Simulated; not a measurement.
# Bands by layer and vacuum level of the (100) face of rock-salt GeSe (8-atom slab), part 3 of 3

Wanted: the bands by layer, the work function or ionisation potential, and valence spectra of the (100) face of rock-salt GeSe (8-atom slab).

DFT, PBEsol, plane-wave PAW, default files, scalar-relativistic.

So far, gap on the k-mesh (eV): step 3 (relaxation) 0.806.

## 4. Layer-resolved bands, DOS and potential (continued)

Broadened DOS, unweighted empty DOS against E, zero at the valence-band maximum; read off at these points:

E (eV), broadened DOS, unweighted empty DOS (states/eV/cell) and a bar:
```
    -0.97       0.00 
    -0.87       0.00 
    -0.77       0.00 
    -0.67       0.00 
    -0.47       0.00 
    -0.37       0.00 
    -0.27       0.00 
    -0.17       0.00 
    -0.07       0.01 
     0.03       0.02 
     0.13       0.05 
     0.33       0.24 #
     0.43       0.49 ###
     0.53       0.91 #####
     0.63       1.52 #########
     0.73       2.32 #############
     0.83       3.22 ###################
     0.93       4.08 ########################
     1.03       4.74 ###########################
     1.23       5.18 ##############################
     1.33       5.06 #############################
     1.43       4.87 ############################
     1.53       4.71 ###########################
     1.63       4.62 ###########################
     1.73       4.57 ##########################
     1.83       4.51 ##########################
     2.03       4.29 #########################
     2.13       4.22 ########################
     2.23       4.23 ########################
     2.33       4.32 #########################
```

Recipe: projected DOS times atomic cross section and asymmetry factor (unpolarised light, 45° from the beam), occupied states only, Fermi edge at 20 K, a Lorentzian width of 0.05 eV growing by 0.03 eV per eV of binding energy, and a resolution of 0.1 eV. Each atom is damped by exp[−depth/(λ cos θ)], θ = 45° from the normal, λ from the universal curve. Curves are cut 10 eV under the photon energy, above any shell that the free atom's threshold puts out of reach, or at the lower edge of the window: 11.2 eV at 21.2 eV, 26.9 eV at 100 eV, 26.9 eV at 1486.7 eV, 26.9 eV at 5414.7 eV and 26.9 eV at 9251.7 eV. Matrix elements of the solid and inelastic losses aren't modelled, nor non-dipole terms, which matter above 3 keV.

Share of each shell in the spectrum's area (%), by photon energy:

```
shell  21.2 eV  100 eV  1486.7 eV  5414.7 eV  9251.7 eV
Ge 4s      0.1     0.9        4.8       17.4       23.9
Ge 4p     12.1     0.4        2.6        4.5        4.2
Ge 3d      0.0    96.1       75.0       32.2       16.8
Se 4s      0.0     1.2        6.7       25.1       35.1
Se 4p     87.9     1.5       10.9       20.8       20.0
```

Regions along c: top from 14.9 to 20.3 Å, middle from 10.9 to 13.6 Å. The middle region lies between layers and holds no atom.

States with weight above 0.08 nearest the zero at (½,0) of the zone, within the window kept, -7.7 to 2.0 eV (levels that the program groups as degenerate share a row):

```
E (eV)  weight, total  weight, top  weight, middle
 -7.27           2.00         0.56            0.38
 -6.31           2.00         0.24            0.73
 -5.77           2.00         0.55            0.29
 -4.64           2.00         0.75            0.34
 -4.06           2.00         0.47            0.49
 -3.38           2.00         0.43            0.58
 -1.48           2.00         0.64            0.44
```

States with weight above 0.08 nearest the zero at Γ of the zone, within the window kept, -7.7 to 2.0 eV (levels that the program groups as degenerate share a row):

```
E (eV)  weight, total  weight, top  weight, middle
 -5.84           1.00         0.18            0.23
 -5.03           1.00         0.30            0.24
 -4.09           2.00         0.23            0.73
 -3.59           2.00         0.52            0.34
 -3.43           1.00         0.33            0.21
 -2.58           2.00         0.76            0.30
 -2.15           2.00         0.49            0.47
 -1.59           1.00         0.21            0.29
 -0.90           1.00         0.31            0.20
  1.40           1.00         0.32            0.22
```

States with weight above 0.08 nearest the zero at (0,½) of the zone, within the window kept, -7.7 to 2.0 eV (levels that the program groups as degenerate share a row):

```
E (eV)  weight, total  weight, top  weight, middle
 -2.38           2.00         0.60            0.41
 -2.27           2.00         0.08            0.85
 -1.74           2.00         0.91            0.04
 -0.92           2.00         0.34            0.67
 -0.32           2.00         0.60            0.28
  0.83           2.00         0.63            0.48
  0.96           2.00         0.37            0.63
  1.34           2.00         0.60            0.40
  1.41           2.00         0.64            0.33
  1.85           2.00         0.54            0.39
```

States with weight above 0.08 nearest the zero at (½,½) of the zone, within the window kept, -7.7 to 2.0 eV (levels that the program groups as degenerate share a row):

```
E (eV)  weight, total  weight, top  weight, middle
 -2.38           2.00         0.60            0.41
 -2.27           2.00         0.08            0.85
 -1.74           2.00         0.91            0.04
 -0.92           2.00         0.34            0.67
 -0.32           2.00         0.60            0.28
  0.83           2.00         0.63            0.48
  0.96           2.00         0.37            0.63
  1.34           2.00         0.60            0.40
  1.41           2.00         0.64            0.33
  1.85           2.00         0.54            0.39
```

The largest force component on a free atom is 0.003 eV/Å, so the atoms are at rest for these settings too.

## 5. Core levels by total-energy differences

System of this step: GeSe. The cell holds 16 atoms: 8 Ge and 8 Se. Cell: a = 7.944 Å, b = 5.617 Å, c = 24.425 Å, α = 90.0°, β = 90.0°, γ = 135.0°. It derives from GeSe. How the cell was made: stoichiometric; both faces alike. Regions: L1, 4 atoms (2 Ge and 2 Se); L2, 4 atoms (2 Ge and 2 Se); L3, 4 atoms (2 Ge and 2 Se); rest, 4 atoms (2 Ge and 2 Se). Vacuum lies along c.

XPS shifts tell sites apart. Each chosen atom gets a core hole in a self-consistent pass of its own, in a cell repeated 2×1×1 to part the hole from its images.

File input.yaml:

```yaml
crystal:
  lattice:
    - [7.943506497, 0.0, 0.0]
    - [-3.9717532485, 3.9717532485, 0.0]
    - [0.0, 0.0, 24.4253609656]
  atoms:
    - { symbol: Ge, position: [0.5, 1.0, 0.6620994861] }
    - { symbol: Ge, position: [1.0, 1.0, 0.6620994861] }
    - { symbol: Se, position: [0.5, 0.5, 0.6653913534] }
    - { symbol: Se, position: [1.0, 0.5, 0.6653913534] }
    - { symbol: Ge, position: [0.5, 0.5, 0.557490525] }
    - { symbol: Ge, position: [1.0, 0.5, 0.557490525] }
    - { symbol: Se, position: [0.5, 1.0, 0.557490525] }
    - { symbol: Se, position: [1.0, 1.0, 0.557490525] }
    - { symbol: Ge, position: [0.5, 1.0, 0.442509475] }
    - { symbol: Ge, position: [1.0, 1.0, 0.442509475] }
    - { symbol: Se, position: [0.5, 0.5, 0.442509475] }
    - { symbol: Se, position: [1.0, 0.5, 0.442509475] }
    - { symbol: Ge, position: [0.5, 0.5, 0.3379005139] }
    - { symbol: Ge, position: [1.0, 0.5, 0.3379005139] }
    - { symbol: Se, position: [0.5, 1.0, 0.3346086466] }
    - { symbol: Se, position: [1.0, 1.0, 0.3346086466] }
kpoints:
  mp_grid: { grid: [10, 10, 1] }
scf:
  occupations: { method: fermi_dirac, width: 0.05 }
  n_extra_bands: 8
hamiltonian:
  xc: pbesol
  pseudopotentials: { kind: paw }
output:
  forces: true
  write_potential: true
  volumetric_format: []
  core_levels:
    shells: { Se: "3d", Ge: "3d" }
    counted_from: conduction_bottom
    add_spin: false
```

Started as:

```sh
$ dft run input.yaml --threads 4 --pin off --max-ram 14336MiB --backend cpu --events-out ev --progress --plain --runs-dir out
```

Numbers of over 12 decimals in the logs are rounded to 6 here.

The program printed:

```text
[...]
Crystal: 16 atoms, lattice volume = 770.612 Å³
Basis set: ecut = 420 eV, 15029 PW (Γ), exchange–correlation on 108×80×360 points (8 copies of the dense FFT grid, shifted against one another)
Bands: 128, of which v1, the nominal top of the filled ones, is band 120 counted from 1 (119 counted from 0)
Symmetry: 32 space group operations
[...]
k-points: 21 of 100
[...]
SCF iter   1: F=—  HF=-77424.431466 eV  |F-HF|=—  |Δ(HF+E_count)|=         —  Δρ=1.57e-3  dr2=4.33e-2  ethr=1.77e-3  ⟨swp⟩=8.1  Hψ=10812  notcnv=0
[...]
SCF iter   8: F=-77424.414690 eV  HF=-77424.414690 eV  |F-HF|=2.25e-8  |Δ(HF+E_count)|=   3.93e-7  Δρ=1.94e-6  dr2=3.26e-8  ethr=4.17e-11  ⟨swp⟩=13.8  Hψ=24910  notcnv=0
SCF 1 converged in 8 iterations: F = -77424.414690 eV  dr2 = 3.26e-8
[...]
── core hole 1/4: 3d of Ge 0 ──
── 3d of Ge 0: 29.972 eV over the cell without the hole, in 11 iterations ──
── core hole 2/4: 3d of Se 2 ──
── 3d of Se 2: 54.199 eV over the cell without the hole, in 10 iterations ──
── core hole 3/4: 3d of Ge 4 ──
── 3d of Ge 4: 29.948 eV over the cell without the hole, in 11 iterations ──
── core hole 4/4: 3d of Se 6 ──
── 3d of Se 6: 54.652 eV over the cell without the hole, in 9 iterations ──
SCF converged after 8 iterations
Free energy (F): -77424.414690 eV
[...]
Internal energy: -77424.414621 eV  (E = F + TS)
E sigma→0 (E₀):  -77424.414655 eV
Entropy (-TS):   -0.000068 eV (-0.004 meV/atom)
Fermi energy:    2.124913 eV
[...]
--- Forces (eV/Å), atoms counted from 1 ---
  atom   1  Ge     0.00000000    -0.00000000     0.00037155
  atom   2  Ge     0.00000000    -0.00000000     0.00037155
  atom   3  Se     0.00000000     0.00000000    -0.00051095
  atom   4  Se     0.00000000     0.00000000    -0.00051095
  atom   5  Ge    -0.00000000    -0.00000000     0.58752443
  atom   6  Ge    -0.00000000     0.00000000     0.58752443
  atom   7  Se     0.00000000     0.00000000     0.03728886
  atom   8  Se     0.00000000     0.00000000     0.03728886
  atom   9  Ge     0.00000000     0.00000000    -0.58752443
  atom  10  Ge     0.00000000    -0.00000000    -0.58752443
  atom  11  Se     0.00000000     0.00000000    -0.03728886
  atom  12  Se     0.00000000     0.00000000    -0.03728886
  atom  13  Ge    -0.00000000     0.00000000    -0.00037155
  atom  14  Ge    -0.00000000     0.00000000    -0.00037155
  atom  15  Se    -0.00000000     0.00000000     0.00051095
  atom  16  Se     0.00000000     0.00000000     0.00051095
  max |Σ_I F_I| component: 7.50e-17 eV/Å
--- Band table (eV; the first three rows and the last of 21) ---
  k-point 0: bands = [... 116 lower, 0.2841, 0.3960, 0.3960, 0.9757, 3.2779, 4.2757, 4.2757, 4.4512, ... 4 higher]
  k-point 1: bands = [... 116 lower, 0.2500, 0.3576, 0.3576, 1.0401, 3.1712, 4.1788, 4.1788, 4.4978, ... 4 higher]
  k-point 2: bands = [... 116 lower, 0.2847, 0.4544, 0.5547, 1.2095, 2.9324, 3.9535, 3.9535, 4.3942, ... 4 higher]
  k-point 20: bands = [... 116 lower, 1.1499, 1.1499, 1.5068, 1.5068, 2.9104, 2.9104, 3.0514, 3.0514, ... 4 higher]
--- Core levels from the conduction bottom, as differences alone (as output.core_levels.counted_from types it; a hole's nearest image at 5.6 Å) ---
  the holes have no spin, as output.core_levels.add_spin types it
  atom         alike  shell      binding/eV   shift/eV difference/eV images/eV   SCF
  Ge 0             4     3d               –     +0.000        29.972         –    11
  Se 2             4     3d               –     +0.000        54.199         –    10
  Ge 4             4     3d               –     -0.024        29.948         –    11
  Se 6             4     3d               –     +0.452        54.652         –     9
  the dataset of Ge with a 3d hole: scattering error 0.012 eV; free atom: scalar-relativistic, large and small components
  the two lines of Ge's 3d: 3d3/2 +0.329 eV and 3d5/2 -0.219 eV off its levels, 2 : 3 in strength
  the dataset of Se with a 3d hole: scattering error 0.004 eV; free atom: scalar-relativistic, large and small components
  the two lines of Se's 3d: 3d3/2 +0.507 eV and 3d5/2 -0.338 eV off its levels, 2 : 3 in strength
```

The job ended after 7.8 min (4 threads of Arm Neoverse V1, shared host; peak memory 3.4 GiB; 30 min of CPU time).

Numbers from this step:

| Item | Value |
| --- | --- |
| free energy | -77424.4147 eV |
| Fermi energy | 2.125 eV |
| symmetry operations | 32 |
| gap on the k-mesh | 0.8065 eV |
| ionisation potential, upper face | 4.598 eV |
| upper vacuum level less the lowest empty level (Kohn–Sham affinity) | 3.792 eV |
| ionisation potential, lower face | 4.598 eV |

Each level is the free energy with the hole less that without it. The electron stays in the lowest empty state, so these are excitation energies, not binding energies. The hole's nearest image is 5.6 Å away, and the holes carry no spin, so absolute levels are rough.

```
atom   region  shell  level (eV)  shift (eV)   j lines (eV)  doubts
 Ge1  layer 1     3d       29.97       +0.02  30.30 / 29.75       -
 Se3  layer 1     3d       54.20       -0.45  54.71 / 53.86       -
 Ge5  layer 2     3d       29.95       +0.00  30.28 / 29.73       -
 Se7  layer 2     3d       54.65       +0.00  55.16 / 54.31       -
```

Levels of p, d and f shells are means over their two j lines, weighted by degeneracy; the splitting comes from the atom's own solve. Shifts count from the last listed atom of each element. With the electron kept in the cell, its attraction to the hole differs by site and enters these shifts.

The Ge 3d lines of the listed atoms alone (other atoms of the cell aren't counted), as Gaussians 0.5 eV wide, no depth weighting. Intensity against Ge 3d level; read off at these points:

Ge 3d level (eV), intensity (%) and a bar:
```
    28.80          0 
    28.90          0 
    29.00          0 
    29.10          1 
    29.20          4 #
    29.30         11 ###
    29.40         27 ########
    29.50         52 ###############
    29.60         79 ########################
    29.70         97 #############################
    29.75        100 ##############################
    29.80         98 ##############################
    29.90         86 ##########################
    30.00         72 ######################
    30.10         67 ####################
    30.20         69 #####################
    30.30         68 ####################
    30.40         57 #################
    30.50         40 ############
    30.60         22 #######
    30.70         10 ###
    30.80          4 #
    30.90          1 
    31.00          0 
    31.10          0 
    31.20          0
```

The Se 3d lines of the listed atoms alone (other atoms of the cell aren't counted), as Gaussians 0.5 eV wide, no depth weighting. The intensity by Se 3d level; read off at these points:

```
Se 3d level (eV)  intensity (%)
           52.90        0.00288
           53.00         0.0220
           53.10          0.132
           53.20          0.641
           53.30           2.48
           53.40           7.71
           53.50           19.2
           53.60           38.5
           53.70           62.4
           53.80           82.6
           53.90           92.5
           54.00           93.6
           54.10           93.6
           54.20           96.8
           54.30           99.9
           54.32          100.0
           54.40           97.8
           54.50           90.9
           54.60           82.9
           54.70           75.4
           54.80           68.4
           54.90           63.6
           55.00           62.5
           55.10           62.2
           55.20           57.0
           55.30           44.6
           55.40           28.7
           55.50           15.0
           55.60           6.27
           55.70           2.11
           55.80          0.568
           55.90          0.123
           56.00         0.0213
           56.10        0.00292
```

## 6. Results

```json
{"ionisation potential": "4.46 eV", "electron affinity (Kohn–Sham)": "3.98 eV", "Ge core shifts among the listed atoms, from the last listed one": "+0.00 to +0.02 eV", "Se core shifts among the listed atoms, from the last listed one": "-0.45 to +0.00 eV"}
```

The valence top of the (100) face of rock-salt GeSe (8-atom slab) lies 4.46 eV below the vacuum and the lowest empty level 3.98 eV. The gap on the path is direct at a point between Γ and (0,½). These regions are too coarse for a count of the upper face's surface states. Core shifts: Ge +0.00 to +0.02 eV; Se -0.45 to +0.00 eV. Among the sites run, the most bound Se 3d level is that of Se7 (layer 2), bonded to 6 Ge; the least bound, 0.45 eV shallower, that of Se3 (layer 1), bonded to 5 Ge. These are excitation energies with the electron kept in the cell, so its attraction to the hole, which differs by site, enters the order. At 21.2 eV the valence spectrum has its highest listed peaks within 10.8 eV at 0.8 eV (Se 4p), 2.1 eV (Se 4p), 2.8 eV (Se 4p), 3.2 eV (Se 4p) and 5.1 eV (Se 4p). At 1486.7 eV the valence spectrum has its highest listed peaks within 13 eV at 2.1 eV (Se 4p), 2.8 eV (Se 4p), 3.3 eV (Se 4p), 8.4 eV (Ge 4s) and 12.9 eV (Se 4s), and the deeper Ge 3d line at 24.8 eV is higher still (without the spin–orbit splitting that a measurement shows). The shell named is the one with most of the intensity, cross sections included, not always the one with most states there. In the main run, from 1486.7 eV towards hard X-rays the Se 4s share grows by 28 points, as its cross section falls more slowly with photon energy than those of the shells it gains on. The structure comes from a computed Materials Project entry, not from a measurement. Where the k-mesh misses a band edge that the path finds, ionisation potential and affinity are moved to the path's edges (step: bands). Semilocal functionals put filled localised shells such as Ge 3d too near the top of the filled states. The slab's own atoms span 8.1 Å, so bulk bands appear as a few quantum-well levels, and states of the two faces can mix. The affinity uses the Kohn–Sham gap, which is too small, so the true affinity is lower and the true ionisation potential usually higher.

[Logs are printed without paths, hosts, clocks, repeated set-up lines and the standing remarks that a program may print on its own settings, such as how far it seeks lower states.]

[Hosts, paths, dates, database ids (printed as entryN), source tags and the programs' standing remarks are cut or masked in the printed files.]

[Maps of the electrostatic potential energy from the program leave out the sawtooth potential of an applied field or a dipole correction, so their vacuum need not be flat; work functions include it.]
